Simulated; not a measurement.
## Te2Mo (P6_3/mmc): the gap under strain at three levels

Aim: how the gap of Te2Mo (P6_3/mmc) follows strain, by a semilocal functional, a hybrid and G0W0.

Program: an electronic-structure code. Level of theory: a semilocal functional, HSE06 and G0W0, plane waves, PAW. Results are calculated unless marked as measured.

Report form: the programs' logs are mostly left out.

### Step 1. The starting structure

Symmetry: P6_3/mmc, No. 194, hexagonal system. The conventional cell has a = 3.518 Å, b = 3.518 Å, c = 13.974 Å, α = 90.00°, β = 90.00°, γ = 120.00°. Nearest to Te lie 3 Mo at 2.72 Å. Nearest to Mo lie 6 Te at 2.72 Å. Farther neighbours and most contacts between anions are not listed.

The cell is from the Crystallography Open Database; the positions were relaxed with PBE. Spin-orbit coupling is left out unless a step names it.

### Step 2. Unstrained: PBE

This step: DFT, PBE, plane waves, PAW; PAW set soft_1.

input.yaml

```yaml
crystal:
  lattice:
    - [3.5182, 0.0, 0.0]
    - [-1.7591, 3.0468505756, 0.0]
    - [0.0, 0.0, 13.9736]
  atoms:
    - { symbol: Te, position: [0.3333333333, 0.6666666667, 0.6200748717] }
    - { symbol: Te, position: [0.6666666667, 0.3333333333, 0.1200748717] }
    - { symbol: Te, position: [0.3333333333, 0.6666666667, 0.8799251283] }
    - { symbol: Te, position: [0.6666666667, 0.3333333333, 0.3799251283] }
    - { symbol: Mo, position: [0.3333333333, 0.6666666667, 0.25] }
    - { symbol: Mo, position: [0.6666666667, 0.3333333333, 0.75] }
kpoints:
  mp_grid: { grid: [12, 12, 2] }
  band_path:
    path:
      - [0.0, 0.0, 0.0]
      - [0.5, 0.0, 0.0]
      - [0.33333333, 0.33333333, 0.0]
      - [0.0, 0.0, 0.5]
      - [0.5, 0.0, 0.5]
      - [0.33333333, 0.33333333, 0.5]
      - [0.199999998, 0.199999998, 0.0]
    npoints: 1
hamiltonian:
  xc: pbe
  pseudopotentials: { kind: paw, paw: { folder: soft_1 } }
scf:
  occupations: { method: fermi_dirac, width: 0.02 }
  n_extra_bands: 6
output:
  eigenvalues: true
```

On the command line:

```sh
> dft run input.yaml --threads 4 --pin off --max-ram 138240MiB --backend cuda --events-out ev --progress --plain --runs-dir out --devices 1 --max-vram 26GiB
```

The job ended after 6.4 s (1 × NVIDIA H100 80GB HBM3 (shared by 3 runs) with 4 threads of AMD EPYC 7R13 (Zen 3), shared host; peak memory 0.94 GiB).

This step gave:

- gap: 0.7003 eV
- valence top at: Γ
- conduction bottom at: k = (0.200, 0.200, 0.000)
- least direct gap: 1.050 eV

The gap is indirect, with the least direct gap 0.35 eV higher.

### Step 3. Unstrained: G0W0

G0W0 replaces the xc potential by the self-energy, built once from these orbitals. Only a window of levels is corrected, while the sums run over the empty bands that the input names. This step takes PAW set soft_1 files.

This step: G0W0 on PBE, plane waves, PAW; PAW set soft_1.

input.yaml, the sections that differ from step 2:

```yaml
kpoints:
  mp_grid: { grid: [6, 6, 2] }
scf:
  occupations: { method: fixed }
gw:
  n_empty_bands: 563
  ecut_chi: 140
  qp_bands: [v2, c2]
  qp_kpoints: band_edges
  screening: { model: contour_deformation }
# crystal, hamiltonian: as in step 2
# output: removed
```

Wall time 45 s (1 × NVIDIA H100 80GB HBM3 (shared by 3 runs) with 4 threads); peak memory 2.3 GiB.

This step gave:

```yaml
bands_summed: 609
rpa_eps_infinity_on_this_mesh_eigenvalues: 11.05, 19.72, 19.72
plane_waves_in_the_screening_matrix: 549
q_points_in_the_mesh: 72
g0w0_gap_on_the_mesh: 0.9687 eV
k_of_the_valence_top: 0.3333, 0.3333, 0
k_of_the_conduction_bottom: 0.1667, 0.1667, 0
starting_gap_on_the_mesh: 0.8145 eV
z_at_the_valence_top: 0.7142
z_at_the_conduction_bottom: 0.7357
least_direct_g0w0_gap_on_the_computed_points: 1.315 eV
```

The gap on the mesh goes from 0.81 eV to 0.97 eV, a correction of +0.15 eV, though a band edge has moved to another state. The start differs from the 0.70 eV found before because this mesh misses an edge.

### Step 4. Unstrained: HSE06

HSE06 mixes in a quarter of exact exchange at short range. Exchange couples all pairs of k points, which makes a full band path dear, so levels are read on the mesh and at chosen points.

This step: DFT, HSE06, plane waves, PAW; PAW set soft_1.

input.yaml, as its differences from that of step 3:

```diff
@@ -14,4 +14,14 @@
   mp_grid: { grid: [6, 6, 2] }
+  band_path:
+    path:
+      - [0.0, 0.0, 0.0]
+      - [0.5, 0.0, 0.0]
+      - [0.33333333, 0.33333333, 0.0]
+      - [0.0, 0.0, 0.5]
+      - [0.5, 0.0, 0.5]
+      - [0.33333333, 0.33333333, 0.5]
+      - [0.199999998, 0.199999998, 0.0]
+    npoints: 1
 hamiltonian:
-  xc: pbe
+  xc: hse06
   pseudopotentials: { kind: paw, paw: { folder: soft_1 } }
@@ -19,7 +29,8 @@
   occupations: { method: fixed }
-gw:
-  n_empty_bands: 563
-  ecut_chi: 140
-  qp_bands: [v2, c2]
-  qp_kpoints: band_edges
-  screening: { model: contour_deformation }
+  n_extra_bands: 6
+output:
+  eigenvalues: true
+  write_density: true
+  write_potential: true
+  elf: true
+  volumetric_format: npy
```

The job ended after 30 s (1 × NVIDIA H100 80GB HBM3 (shared by 3 runs) with 4 threads; peak memory 1.5 GiB; 54 s of CPU time).

This step gave:

* gap: 1.094 eV
* valence top at: Γ
* conduction bottom at: k = (0.200, 0.200, 0.000)
* least direct gap: 1.470 eV
* exact-exchange fraction: 0.25

The gap stands +0.39 eV against PBE.

### Step 5. Hydrostatic +3.0 %: PBE

This step: DFT, PBE, plane waves, PAW; PAW set soft_1.

The cell differs from the one that the last finished run ended in (a 3.518 → 3.624 Å, b 3.518 → 3.624 Å, c 13.974 → 14.393 Å).

input.yaml

```yaml
crystal:
  lattice:
    - [3.623746, 0.0, 0.0]
    - [-1.811873, 3.1382560929, 0.0]
    - [0.0, 0.0, 14.392808]
  atoms:
    - { symbol: Te, position: [0.3333333333, 0.6666666667, 0.6261608915] }
    - { symbol: Te, position: [0.6666666667, 0.3333333333, 0.1261608915] }
    - { symbol: Te, position: [0.3333333333, 0.6666666667, 0.8738391085] }
    - { symbol: Te, position: [0.6666666667, 0.3333333333, 0.3738391085] }
    - { symbol: Mo, position: [0.3333333333, 0.6666666667, 0.25] }
    - { symbol: Mo, position: [0.6666666667, 0.3333333333, 0.75] }
kpoints:
  mp_grid: { grid: [12, 12, 2] }
  band_path:
    path:
      - [0.0, 0.0, 0.0]
      - [0.5, 0.0, 0.0]
      - [0.33333333, 0.33333333, 0.0]
      - [0.0, 0.0, 0.5]
      - [0.5, 0.0, 0.5]
      - [0.33333333, 0.33333333, 0.5]
      - [0.199999998, 0.199999998, 0.0]
    npoints: 1
hamiltonian:
  xc: pbe
  pseudopotentials: { kind: paw, paw: { folder: soft_1 } }
scf:
  occupations: { method: fermi_dirac, width: 0.02 }
  n_extra_bands: 6
output:
  eigenvalues: true
  write_density: true
  write_potential: true
  elf: true
  volumetric_format: npy
```

Run time: 5.8 s. Hardware: 1 × NVIDIA H100 80GB HBM3 (shared by 3 runs) with 4 threads; peak memory 0.99 GiB.

This step gave:

```
gap                  : 0.6940 eV
valence top at       : Γ
conduction bottom at : K
least direct gap     : 0.8694 eV
```

The gap is indirect, with the least direct gap 0.18 eV higher.

### Step 6. Hydrostatic +3.0 %: G0W0

This step: G0W0 on PBE, plane waves, PAW; PAW set soft_1.

input.yaml, the sections that differ from step 5:

```yaml
kpoints:
  mp_grid: { grid: [6, 6, 2] }
scf:
  occupations: { method: fixed }
gw:
  n_empty_bands: 563
  ecut_chi: 140
  qp_bands: [v2, c2]
  qp_kpoints: band_edges
  screening: { model: contour_deformation }
# crystal, hamiltonian: as in step 5
# output: removed
```

Elapsed: 42 s, on 1 × NVIDIA H100 80GB HBM3 (shared by 3 runs) with 4 threads; peak memory 2.7 GiB.

This step gave:

| Quantity | Value |
| --- | --- |
| bands summed | 609 |
| RPA ε∞ on this mesh (eigenvalues) | 8.273, 20.20, 20.20 |
| plane waves in the screening matrix | 627 |
| G0W0 gap on the mesh | 1.013 eV |
| k of the valence top | 0, 0, 0 |
| k of the conduction bottom | 0.3333, 0.3333, 0 |
| starting gap on the mesh | 0.6937 eV |
| least direct G0W0 gap on the computed points | 1.124 eV |

The gap on the mesh goes from 0.69 eV to 1.01 eV, a correction of +0.32 eV. Between the two edge states, bare exchange in place of the xc potential would open the gap by 4.42 eV, and correlation takes back 4.10 eV.

### Step 7. Hydrostatic +3.0 %: HSE06

This step: DFT, HSE06, plane waves, PAW; PAW set soft_1.

input.yaml, as its differences from that of step 6:

```diff
@@ -14,4 +14,14 @@
   mp_grid: { grid: [6, 6, 2] }
+  band_path:
+    path:
+      - [0.0, 0.0, 0.0]
+      - [0.5, 0.0, 0.0]
+      - [0.33333333, 0.33333333, 0.0]
+      - [0.0, 0.0, 0.5]
+      - [0.5, 0.0, 0.5]
+      - [0.33333333, 0.33333333, 0.5]
+      - [0.199999998, 0.199999998, 0.0]
+    npoints: 1
 hamiltonian:
-  xc: pbe
+  xc: hse06
   pseudopotentials: { kind: paw, paw: { folder: soft_1 } }
@@ -19,7 +29,8 @@
   occupations: { method: fixed }
-gw:
-  n_empty_bands: 563
-  ecut_chi: 140
-  qp_bands: [v2, c2]
-  qp_kpoints: band_edges
-  screening: { model: contour_deformation }
+  n_extra_bands: 6
+output:
+  eigenvalues: true
+  write_density: true
+  write_potential: true
+  elf: true
+  volumetric_format: npy
```

Elapsed: 36 s, on 1 × NVIDIA H100 80GB HBM3 (shared by 3 runs) with 4 threads; peak memory 1.6 GiB; 59 s of CPU time.

Numbers from this step:

```yaml
gap: 1.091 eV
valence_top_at: Γ
conduction_bottom_at: K
least_direct_gap: 1.237 eV
```

The gap stands +0.40 eV against PBE.

### Step 8. Hydrostatic -1.5 %: PBE

This step: DFT, PBE, plane waves, PAW; PAW set soft_1.

The cell differs from the one that the last finished run ended in (a 3.624 → 3.465 Å, b 3.624 → 3.465 Å, c 14.393 → 13.764 Å).

input.yaml

```yaml
crystal:
  lattice:
    - [3.465427, 0.0, 0.0]
    - [-1.7327135, 3.001147817, 0.0]
    - [0.0, 0.0, 13.763996]
  atoms:
    - { symbol: Te, position: [0.3333333333, 0.6666666667, 0.6170472816] }
    - { symbol: Te, position: [0.6666666667, 0.3333333333, 0.1170472816] }
    - { symbol: Te, position: [0.3333333333, 0.6666666667, 0.8829527184] }
    - { symbol: Te, position: [0.6666666667, 0.3333333333, 0.3829527184] }
    - { symbol: Mo, position: [0.3333333333, 0.6666666667, 0.25] }
    - { symbol: Mo, position: [0.6666666667, 0.3333333333, 0.75] }
kpoints:
  mp_grid: { grid: [12, 12, 2] }
  band_path:
    path:
      - [0.0, 0.0, 0.0]
      - [0.5, 0.0, 0.0]
      - [0.33333333, 0.33333333, 0.0]
      - [0.0, 0.0, 0.5]
      - [0.5, 0.0, 0.5]
      - [0.33333333, 0.33333333, 0.5]
      - [0.199999998, 0.199999998, 0.0]
    npoints: 1
hamiltonian:
  xc: pbe
  pseudopotentials: { kind: paw, paw: { folder: soft_1 } }
scf:
  occupations: { method: fermi_dirac, width: 0.02 }
  n_extra_bands: 6
output:
  eigenvalues: true
  write_density: true
  write_potential: true
  elf: true
  volumetric_format: npy
```

Elapsed: 7.4 s, on 1 × NVIDIA H100 80GB HBM3 (shared by 3 runs) with 4 threads; peak memory 0.98 GiB.

Numbers from this step:

| Item | Value |
| --- | --- |
| gap | 0.6291 eV |
| valence top at | K |
| conduction bottom at | k = (0.200, 0.200, 0.000) |
| least direct gap | 0.9664 eV |

The gap is indirect, with the least direct gap 0.34 eV higher.

### Step 9. Hydrostatic -1.5 %: G0W0

This step: G0W0 on PBE, plane waves, PAW; PAW set soft_1.

input.yaml, the sections that differ from step 8:

```yaml
kpoints:
  mp_grid: { grid: [6, 6, 2] }
scf:
  occupations: { method: fixed }
gw:
  n_empty_bands: 563
  ecut_chi: 140
  qp_bands: [v2, c2]
  qp_kpoints: band_edges
  screening: { model: contour_deformation }
# crystal, hamiltonian: as in step 8
# output: removed
```

Run time: 42 s. Hardware: 1 × NVIDIA H100 80GB HBM3 (shared by 3 runs) with 4 threads; peak memory 2.2 GiB.

This step gave:

* bands summed: 609
* RPA ε∞ on this mesh (eigenvalues): 13.24, 19.96, 19.96
* plane waves in the screening matrix: 549
* G0W0 gap on the mesh: 0.8733 eV
* k of the valence top: 0.3333, 0.3333, 0
* k of the conduction bottom: 0.1667, 0.1667, 0
* starting gap on the mesh: 0.7556 eV
* least direct G0W0 gap on the computed points: 1.113 eV

The gap on the mesh goes from 0.76 eV to 0.87 eV, a correction of +0.12 eV. Between the two edge states, bare exchange in place of the xc potential would open the gap by 3.78 eV, and correlation takes back 3.67 eV. The start differs from the 0.63 eV found before because this mesh misses an edge.

### Step 10. Hydrostatic -1.5 %: HSE06

This step: DFT, HSE06, plane waves, PAW; PAW set soft_1.

input.yaml, as its differences from that of step 9:

```diff
@@ -14,4 +14,14 @@
   mp_grid: { grid: [6, 6, 2] }
+  band_path:
+    path:
+      - [0.0, 0.0, 0.0]
+      - [0.5, 0.0, 0.0]
+      - [0.33333333, 0.33333333, 0.0]
+      - [0.0, 0.0, 0.5]
+      - [0.5, 0.0, 0.5]
+      - [0.33333333, 0.33333333, 0.5]
+      - [0.199999998, 0.199999998, 0.0]
+    npoints: 1
 hamiltonian:
-  xc: pbe
+  xc: hse06
   pseudopotentials: { kind: paw, paw: { folder: soft_1 } }
@@ -19,7 +29,4 @@
   occupations: { method: fixed }
-gw:
-  n_empty_bands: 563
-  ecut_chi: 140
-  qp_bands: [v2, c2]
-  qp_kpoints: band_edges
-  screening: { model: contour_deformation }
+  n_extra_bands: 6
+output:
+  eigenvalues: true
```

It took 22 s on 1 × NVIDIA H100 80GB HBM3 (shared by 3 runs) with 4 threads; peak memory 1.5 GiB.

This step gave:

* gap: 1.001 eV
* valence top at: K
* conduction bottom at: k = (0.200, 0.200, 0.000)
* least direct gap: 1.372 eV

The gap stands +0.37 eV against PBE.

### Step 11. Uniaxial along z +1.0 %: PBE

This step: DFT, PBE, plane waves, PAW; PAW set soft_1.

The cell differs from the one that the last finished run ended in (a 3.465 → 3.518 Å, b 3.465 → 3.518 Å, c 13.764 → 14.113 Å).

input.yaml

```yaml
crystal:
  lattice:
    - [3.5182, 0.0, 0.0]
    - [-1.7591, 3.0468505756, 0.0]
    - [0.0, 0.0, 14.113336]
  atoms:
    - { symbol: Te, position: [0.3333333333, 0.6666666667, 0.6212835473] }
    - { symbol: Te, position: [0.6666666667, 0.3333333333, 0.1212835473] }
    - { symbol: Te, position: [0.3333333333, 0.6666666667, 0.8787164527] }
    - { symbol: Te, position: [0.6666666667, 0.3333333333, 0.3787164527] }
    - { symbol: Mo, position: [0.3333333333, 0.6666666667, 0.25] }
    - { symbol: Mo, position: [0.6666666667, 0.3333333333, 0.75] }
kpoints:
  mp_grid: { grid: [12, 12, 2] }
  band_path:
    path:
      - [0.0, 0.0, 0.0]
      - [0.5, 0.0, 0.0]
      - [0.33333333, 0.33333333, 0.0]
      - [0.0, 0.0, 0.5]
      - [0.5, 0.0, 0.5]
      - [0.33333333, 0.33333333, 0.5]
      - [0.199999998, 0.199999998, 0.0]
    npoints: 1
hamiltonian:
  xc: pbe
  pseudopotentials: { kind: paw, paw: { folder: soft_1 } }
scf:
  occupations: { method: fermi_dirac, width: 0.02 }
  n_extra_bands: 6
output:
  eigenvalues: true
```

Wall time 5.4 s (1 × NVIDIA H100 80GB HBM3 (shared by 3 runs) with 4 threads); peak memory 0.93 GiB; 4.9 s of CPU time.

This step gave:

- gap: 0.7556 eV
- valence top at: Γ
- conduction bottom at: k = (0.200, 0.200, 0.000)
- least direct gap: 1.059 eV

The gap is indirect, with the least direct gap 0.30 eV higher.

### Step 12. Uniaxial along z +1.0 %: G0W0

This step: G0W0 on PBE, plane waves, PAW; PAW set soft_1.

input.yaml, the sections that differ from step 11:

```yaml
kpoints:
  mp_grid: { grid: [6, 6, 2] }
scf:
  occupations: { method: fixed }
gw:
  n_empty_bands: 563
  ecut_chi: 140
  qp_bands: [v2, c2]
  qp_kpoints: band_edges
  screening: { model: contour_deformation }
# crystal, hamiltonian: as in step 11
# output: removed
```

Run time: 34 s. Hardware: 1 × NVIDIA H100 80GB HBM3 (shared by 3 runs) with 4 threads; peak memory 2.3 GiB; 65 s of CPU time.

Numbers from this step:

```yaml
bands_summed: 609
rpa_eps_infinity_on_this_mesh_eigenvalues: 10.35, 19.50, 19.50
plane_waves_in_the_screening_matrix: 561
g0w0_gap_on_the_mesh: 0.9893 eV
k_of_the_valence_top: 0.3333, 0.3333, 0
k_of_the_conduction_bottom: 0.1667, 0.1667, 0
starting_gap_on_the_mesh: 0.8659 eV
least_direct_g0w0_gap_on_the_computed_points: 1.330 eV
```

The gap on the mesh goes from 0.87 eV to 0.99 eV, a correction of +0.12 eV. Between the two edge states, bare exchange in place of the xc potential would open the gap by 3.84 eV, and correlation takes back 3.72 eV. The start differs from the 0.76 eV found before because this mesh misses an edge.

### Step 13. Uniaxial along z +1.0 %: HSE06

This step: DFT, HSE06, plane waves, PAW; PAW set soft_1.

input.yaml, as its differences from that of step 12:

```diff
@@ -14,4 +14,14 @@
   mp_grid: { grid: [6, 6, 2] }
+  band_path:
+    path:
+      - [0.0, 0.0, 0.0]
+      - [0.5, 0.0, 0.0]
+      - [0.33333333, 0.33333333, 0.0]
+      - [0.0, 0.0, 0.5]
+      - [0.5, 0.0, 0.5]
+      - [0.33333333, 0.33333333, 0.5]
+      - [0.199999998, 0.199999998, 0.0]
+    npoints: 1
 hamiltonian:
-  xc: pbe
+  xc: hse06
   pseudopotentials: { kind: paw, paw: { folder: soft_1 } }
@@ -19,7 +29,4 @@
   occupations: { method: fixed }
-gw:
-  n_empty_bands: 563
-  ecut_chi: 140
-  qp_bands: [v2, c2]
-  qp_kpoints: band_edges
-  screening: { model: contour_deformation }
+  n_extra_bands: 6
+output:
+  eigenvalues: true
```

It took 26 s on 1 × NVIDIA H100 80GB HBM3 (shared by 3 runs) with 4 threads; peak memory 1.5 GiB.

This step gave:

```yaml
gap: 1.140 eV
valence_top_at: K
conduction_bottom_at: k = (0.200, 0.200, 0.000)
least_direct_gap: 1.482 eV
```

The gap stands +0.38 eV against PBE, and the valence top moves to (0.333, 0.333, 0.000).

### Step 14. Biaxial in xy +0.5 %: PBE

This step: DFT, PBE, plane waves, PAW; PAW set soft_1.

The cell differs from the one that the last finished run ended in (a 3.518 → 3.536 Å, b 3.518 → 3.536 Å, c 14.113 → 13.974 Å).

input.yaml

```yaml
crystal:
  lattice:
    - [3.535791, 0.0, 0.0]
    - [-1.7678955, 3.0620848285, 0.0]
    - [0.0, 0.0, 13.9736]
  atoms:
    - { symbol: Te, position: [0.3333333333, 0.6666666667, 0.6205408392] }
    - { symbol: Te, position: [0.6666666667, 0.3333333333, 0.1205408392] }
    - { symbol: Te, position: [0.3333333333, 0.6666666667, 0.8794591608] }
    - { symbol: Te, position: [0.6666666667, 0.3333333333, 0.3794591608] }
    - { symbol: Mo, position: [0.3333333333, 0.6666666667, 0.25] }
    - { symbol: Mo, position: [0.6666666667, 0.3333333333, 0.75] }
kpoints:
  mp_grid: { grid: [12, 12, 2] }
  band_path:
    path:
      - [0.0, 0.0, 0.0]
      - [0.5, 0.0, 0.0]
      - [0.33333333, 0.33333333, 0.0]
      - [0.0, 0.0, 0.5]
      - [0.5, 0.0, 0.5]
      - [0.33333333, 0.33333333, 0.5]
      - [0.199999998, 0.199999998, 0.0]
    npoints: 1
hamiltonian:
  xc: pbe
  pseudopotentials: { kind: paw, paw: { folder: soft_1 } }
scf:
  occupations: { method: fermi_dirac, width: 0.02 }
  n_extra_bands: 6
output:
  eigenvalues: true
```

Wall time 4.4 s (1 × NVIDIA H100 80GB HBM3 (shared by 3 runs) with 4 threads); peak memory 0.92 GiB; 4.6 s of CPU time.

Numbers from this step:

| Quantity | Value |
| --- | --- |
| gap | 0.6914 eV |
| valence top at | Γ |
| conduction bottom at | k = (0.200, 0.200, 0.000) |
| least direct gap | 1.014 eV |

The gap is indirect, with the least direct gap 0.32 eV higher.

(Part 1 of 2 ends here.)

[Paths, hosts, dates, memory and timing lines, banners, echoed tables and standing remarks are left out of the program output.]

[Logs are printed without paths, hosts, clocks, repeated set-up lines and the standing remarks that a program may print on its own settings, such as how far it seeks lower states.]

[Runs of the session that timed out or met a known fault of the program may be left out.]

[Cells called generated may have been cut or substituted from an entry of the Crystallography Open Database or the Materials Project.]

[Hosts, paths, dates, database ids (printed as entryN), source tags and the programs' standing remarks are cut or masked in the printed files.]
